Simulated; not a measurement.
# V_Br (site 2) in BaBr2 (Pnma), charge −1

One charge state (−1) of a vacancy in BaBr2 (Pnma), run in a cell of 48 host atoms with 1 Br taken out.

Main program and level: unnamed code; plane-wave PAW DFT, PBEsol and PBE0; relaxation and single points of a defect supercell at fixed charge in a uniform background.

This is a report of a sequence of runs, with most program output left out.

In doubt: a hybrid run on one k-point (step 8), which bears on gaps, levels and energies.

## 1. The starting structure

The cell holds 47 atoms: 16 Ba and 31 Br. Its edges and angles: a = 16.301 Å, b = 12.755 Å, c = 9.828 Å, α = 90.0°, β = 90.0°, γ = 50.3°. It derives from BaBr2 (space group Pnma). Nearest the centre at fractional (0.741, 0.375, 0.430): Ba27 at 3.18 Å, Ba29 at 3.20 Å, Ba30 at 3.20 Å, Ba32 at 3.26 Å, Br47 at 3.65 Å, Br23 at 3.65 Å, Br37 at 3.76 Å, Br14 at 3.76 Å. The cell carries charge −1.

Structure file:

```xyz
47
Lattice="16.3012 0.0000 0.0000 8.1506 9.8114 0.0000 0.0000 0.0000 9.8277" Properties=species:S:1:pos:R:3 pbc="T T T"
Ba    2.0172    1.2264    8.6716
Ba   10.1678    6.1321    8.6716
Ba    6.1334    3.6793    1.1561
Ba   14.2840    8.5850    1.1561
Ba    6.0925    6.1321    6.0700
Ba    6.0925    1.2264    6.0700
Ba   10.2087    8.5850    3.7578
Ba   10.2087    3.6793    3.7578
Br    8.3780    6.1321    1.6628
Br    8.3780    1.2264    1.6628
Br    7.9232    8.5850    8.1649
Br    7.9232    3.6793    8.1649
Br    4.3027    1.2264    3.2510
Br   12.4533    6.1321    3.2510
Br    3.8479    3.6793    6.5767
Br   11.9985    8.5850    6.5767
Br   11.0605    8.5850    0.6900
Br   11.0605    3.6793    0.6900
Br    5.2407    6.1321    9.1377
Br    5.2407    1.2264    9.1377
Br    6.9852    3.6793    4.2238
Br   15.1358    8.5850    4.2238
Br    1.1654    1.2264    5.6039
Br    9.3160    6.1321    5.6039
Ba   10.1678    1.2264    8.6716
Ba   18.3184    6.1321    8.6716
Ba   14.2840    3.6793    1.1561
Ba   22.4346    8.5850    1.1561
Ba   14.2431    6.1321    6.0700
Ba   14.2431    1.2264    6.0700
Ba   18.3593    8.5850    3.7578
Ba   18.3593    3.6793    3.7578
Br   16.5286    6.1321    1.6628
Br   16.5286    1.2264    1.6628
Br   16.0738    8.5850    8.1649
Br   16.0738    3.6793    8.1649
Br   12.4533    1.2264    3.2510
Br   20.6039    6.1321    3.2510
Br   11.9985    3.6793    6.5767
Br   20.1491    8.5850    6.5767
Br   19.2111    8.5850    0.6900
Br   19.2111    3.6793    0.6900
Br   13.3913    6.1321    9.1377
Br   13.3913    1.2264    9.1377
Br   23.2864    8.5850    4.2238
Br    9.3160    1.2264    5.6039
Br   17.4666    6.1321    5.6039
```

Known beforehand: the electronic dielectric constant, (3.83, 3.85, 3.88), and the static one, (11.31, 10.18, 11.19), computed on the host (DFPT, PBEsol).

The cell's shortest repeat is 9.8 Å.

## 2. Geometry, PBEsol

Random displacements of about 0.05 Å break the site symmetry at the start, so that the relaxation can reach a distorted minimum if there is one. Forces are taken at the zone centre alone. The cell holds 1 electron more than the neutral one, with a uniform background that keeps it neutral on the whole.

Contents of qm1.relax/input.yaml:

```yaml
crystal:
  lattice:
    - [8.15060907, 0.0, 0.0]
    - [8.15060907, 9.81140041, 0.0]
    - [0.0, 0.0, 9.8277334]
  atoms:
    - { symbol: Ba, position: [0.122494, 0.125, 0.882365] }
    - { symbol: Ba, position: [0.622494, 0.625, 0.882365] }
    - { symbol: Ba, position: [0.377506, 0.375, 0.117635] }
    - { symbol: Ba, position: [0.877506, 0.875, 0.117635] }
    - { symbol: Ba, position: [0.122494, 0.625, 0.617635] }
    - { symbol: Ba, position: [0.622494, 0.125, 0.617635] }
    - { symbol: Ba, position: [0.377506, 0.875, 0.382365] }
    - { symbol: Ba, position: [0.877506, 0.375, 0.382365] }
    - { symbol: Br, position: [0.402902, 0.625, 0.1692] }
    - { symbol: Br, position: [0.902902, 0.125, 0.1692] }
    - { symbol: Br, position: [0.097098, 0.875, 0.8308] }
    - { symbol: Br, position: [0.597098, 0.375, 0.8308] }
    - { symbol: Br, position: [0.402902, 0.125, 0.3308] }
    - { symbol: Br, position: [0.902902, 0.625, 0.3308] }
    - { symbol: Br, position: [0.097098, 0.375, 0.6692] }
    - { symbol: Br, position: [0.597098, 0.875, 0.6692] }
    - { symbol: Br, position: [0.482013, 0.875, 0.070213] }
    - { symbol: Br, position: [0.982013, 0.375, 0.070213] }
    - { symbol: Br, position: [0.017987, 0.625, 0.929787] }
    - { symbol: Br, position: [0.517987, 0.125, 0.929787] }
    - { symbol: Br, position: [0.482013, 0.375, 0.429787] }
    - { symbol: Br, position: [0.982013, 0.875, 0.429787] }
    - { symbol: Br, position: [0.017987, 0.125, 0.570213] }
    - { symbol: Br, position: [0.517987, 0.625, 0.570213] }
  supercell: [2, 1, 1]
  defects: [{ vacancy: 44 }]
total_charge: -1
basis:
  ecutwfc: 420
  xc_grid: 2
hamiltonian:
  xc: pbesol
kpoints:
  mp_grid: { grid: [1, 1, 1] }
scf:
  occupations: { method: fixed }
  max_iter: 100
output:
  forces: true
  charged_corrections:
    epsilon: [3.83, 3.85, 3.88]
    static_epsilon: [11.31, 10.18, 11.19]
    defect_position: [0.740824, 0.375, 0.428692]
relax:
  f_tol: 0.02
  max_steps: 60
  random_displacement: { amplitude: 0.05, seed: 1926 }
checkpoint:
  write: "../qm1.relax.run"
  compress: false
  write_wavefunctions: true
  write_every: 100000
```

Started as:

```console
> dft run input.yaml --threads 16 --pin off --max-ram 26378MiB --backend cpu --events-out ev --progress --plain --runs-dir out
```

It took 24 s on 16 threads of AMD EPYC 7R43, shared host; peak memory 1.8 GiB.

Relaxation path:

```csv
step,energy less that of the first step (eV),largest force component (eV/Å)
1,0.0000,0.3354
2,-0.2746,0.1264
3,-0.3098,0.1145
4,-0.3282,0.0320
5,-0.3308,0.0115
```

The atoms that moved most (Å, from the sites as typed, ahead of the random displacement, the mean shift of all atoms taken out):

```csv
atom,dx,dy,dz,length
Ba27,-0.007,0.000,0.244,0.244
Ba29,0.074,-0.172,-0.105,0.215
Ba30,0.075,0.171,-0.104,0.214
Ba32,-0.139,0.001,-0.011,0.139
Br43,0.068,-0.089,-0.037,0.118
Br44,0.067,0.088,-0.036,0.116
Ba2,0.077,-0.015,-0.015,0.080
Ba25,0.077,0.013,-0.016,0.079
```

The largest force component ends at 0.0115 eV/Å, within the tolerance of 0.02 eV/Å. The energy fell by 0.33 eV, counted from the randomly displaced start.

Neighbours of the ideal centre at the end:

```csv
atom,distance (Å)
Ba27,2.957
Ba30,2.975
Ba29,2.984
Ba32,3.125
Br23,3.644
Br47,3.652
Br37,3.730
Br14,3.738
Br34,3.749
Br33,3.760
```

## 3. Single point on the relaxed structure

The energy is taken again at one point at (¼, ¼, ¼), on the same structure.

The sampling is now one point at (¼, ¼, ¼).

Contents of qm1.t16/input.yaml:

```yaml
crystal:
  checkpoint: "../qm1.relax.run"
  host: checkpoint
total_charge: -1
basis:
  ecutwfc: 420
  xc_grid: 2
hamiltonian:
  xc: pbesol
kpoints:
  mp_grid: { grid: [1, 1, 1], shift: [0.25, 0.25, 0.25] }
scf:
  occupations: { method: fixed }
  max_iter: 100
output:
  forces: true
  charged_corrections:
    epsilon: [3.83, 3.85, 3.88]
    static_epsilon: [11.31, 10.18, 11.19]
    defect_position: [0.740824, 0.375, 0.428692]
  eigenvalues: true
checkpoint:
  write: "../qm1.t16.run"
  compress: false
  write_wavefunctions: false
  write_every: 100000
```

Run time: 13 s. Hardware: 16 threads; peak memory 2.6 GiB; 2.7 min of CPU time.

Under PBEsol at one point at (¼, ¼, ¼) the largest force component on this structure is 0.08 eV/Å. Filled and empty levels lie 0.42 eV apart.

## 4. Single point on the relaxed structure

qm1.t8/input.yaml, as its differences from qm1.t16/input.yaml of step 3:

```diff
@@ -22,3 +22,3 @@
 checkpoint:
-  write: "../qm1.t16.run"
+  write: "../qm1.t8.run"
   compress: false
```

Started as:

```console
> dft run input.yaml --threads 8 --pin off --max-ram 26378MiB --backend cpu --events-out ev --progress --plain --runs-dir out
```

Run time: 17 s. Hardware: 8 threads; peak memory 2.4 GiB; 2 min of CPU time.

Under PBEsol at one point at (¼, ¼, ¼) the largest force component on this structure is 0.08 eV/Å. Filled and empty levels lie 0.42 eV apart.

## 5. Single point

qm1.t4/input.yaml, as its differences from qm1.t8/input.yaml of step 4:

```diff
@@ -22,3 +22,3 @@
 checkpoint:
-  write: "../qm1.t8.run"
+  write: "../qm1.t4.run"
   compress: false
```

Started as:

```console
> dft run input.yaml --threads 4 --pin off --max-ram 26378MiB --backend cpu --events-out ev --progress --plain --runs-dir out
```

Wall time 28 s (4 threads); peak memory 2.3 GiB; 1.7 min of CPU time.

Under PBEsol at one point at (¼, ¼, ¼) the largest force component on this structure is 0.08 eV/Å. Filled and empty levels lie 0.42 eV apart.

## 6. Single point

qm1.t2/input.yaml, as its differences from qm1.t4/input.yaml of step 5:

```diff
@@ -22,3 +22,3 @@
 checkpoint:
-  write: "../qm1.t4.run"
+  write: "../qm1.t2.run"
   compress: false
```

Started as:

```console
> dft run input.yaml --threads 2 --pin off --max-ram 26378MiB --backend cpu --events-out ev --progress --plain --runs-dir out
```

Elapsed: 55 s, on 2 threads; peak memory 2.3 GiB.

Under PBEsol at one point at (¼, ¼, ¼) the largest force component on this structure is 0.08 eV/Å. Filled and empty levels lie 0.42 eV apart.

## 7. Single point

qm1.t1/input.yaml, as its differences from qm1.t2/input.yaml of step 6:

```diff
@@ -22,3 +22,3 @@
 checkpoint:
-  write: "../qm1.t2.run"
+  write: "../qm1.t1.run"
   compress: false
```

Started as:

```console
> dft run input.yaml --threads 1 --pin off --max-ram 26378MiB --backend cpu --events-out ev --progress --plain --runs-dir out
```

Wall time 1.9 min (1 thread); peak memory 2.2 GiB.

Under PBEsol at one point at (¼, ¼, ¼) the largest force component on this structure is 0.08 eV/Å. Filled and empty levels lie 0.42 eV apart.

## 8. Single point, PBE0

Exact exchange opens the gap and lessens the self-interaction that spreads bound carriers; this run is a single point, since a relaxation would cost many times more.

The sampling is now the zone centre alone.

qm1.ht16/input.yaml, as its differences from qm1.t1/input.yaml of step 7:

```diff
@@ -8,5 +8,5 @@
 hamiltonian:
-  xc: pbesol
+  xc: pbe0
 kpoints:
-  mp_grid: { grid: [1, 1, 1], shift: [0.25, 0.25, 0.25] }
+  mp_grid: { grid: [1, 1, 1] }
 scf:
@@ -22,3 +22,3 @@
 checkpoint:
-  write: "../qm1.t1.run"
+  write: "../qm1.ht16.run"
   compress: false
```

Started as:

```console
> dft run input.yaml --threads 16 --pin off --max-ram 26378MiB --backend cpu --events-out ev --progress --plain --runs-dir out
```

Run time: 65 s. Hardware: 16 threads; peak memory 3.3 GiB; 15 min of CPU time.

Under PBE0 at the zone centre alone the largest force component on this structure is 0.19 eV/Å, so it isn't at rest in these settings. Filled and empty levels lie 1.35 eV apart, against 0.41 eV under PBEsol at the same k-points.

## 9. Outcome

```
charge                                                                 : −1
total moment                                                           : none, the run has no spin polarisation
energy gained in the first finished relaxation of this state as set up : 0.33 eV, from the randomly displaced start
largest displacement from the ideal sites (PBEsol)                     : 0.24 Å
atoms nearest to the centre (PBEsol)                                   : Ba 2.96, Ba 2.98, Ba 2.98, Ba 3.12, Br 3.64, Br 3.65 Å
```

**Reading.** At charge −1 the cell relaxes by 0.33 eV from its start (a figure that depends in part on that start) in its first finished relaxation; after the last one (PBEsol) atoms stand up to 0.24 Å from the ideal sites. The energy fell by 0.331 eV from the randomly displaced start; against the sites as typed, Ba27 ends farthest off, by 0.24 Å, once the mean shift is taken out. The character of the states at the filling edge was not obtained, because no run with that analysis finished for this charge. Keep in mind: sampling at the zone centre alone can move energies of charged and open-shell states by tenths of an eV or more in cells of this size; spin–orbit coupling, which can matter with heavy atoms, is left out; the structures are those of PBEsol; force components of up to 0.19 eV/Å remain in a run at the final settings.

[Logs are printed without paths, hosts, clocks, repeated set-up lines and the standing remarks that a program may print on its own settings, such as how far it seeks lower states.]

[Hosts, paths, dates, database ids (printed as entryN), source tags and the programs' standing remarks are cut or masked in the printed files.]

[A defect's name tells the site on which it was built; relaxed atoms can leave that site.]

[For some hosts the program warned that the k-mesh of the response run may be too coarse for force constants and the static dielectric constant; such warnings are not shown here.]
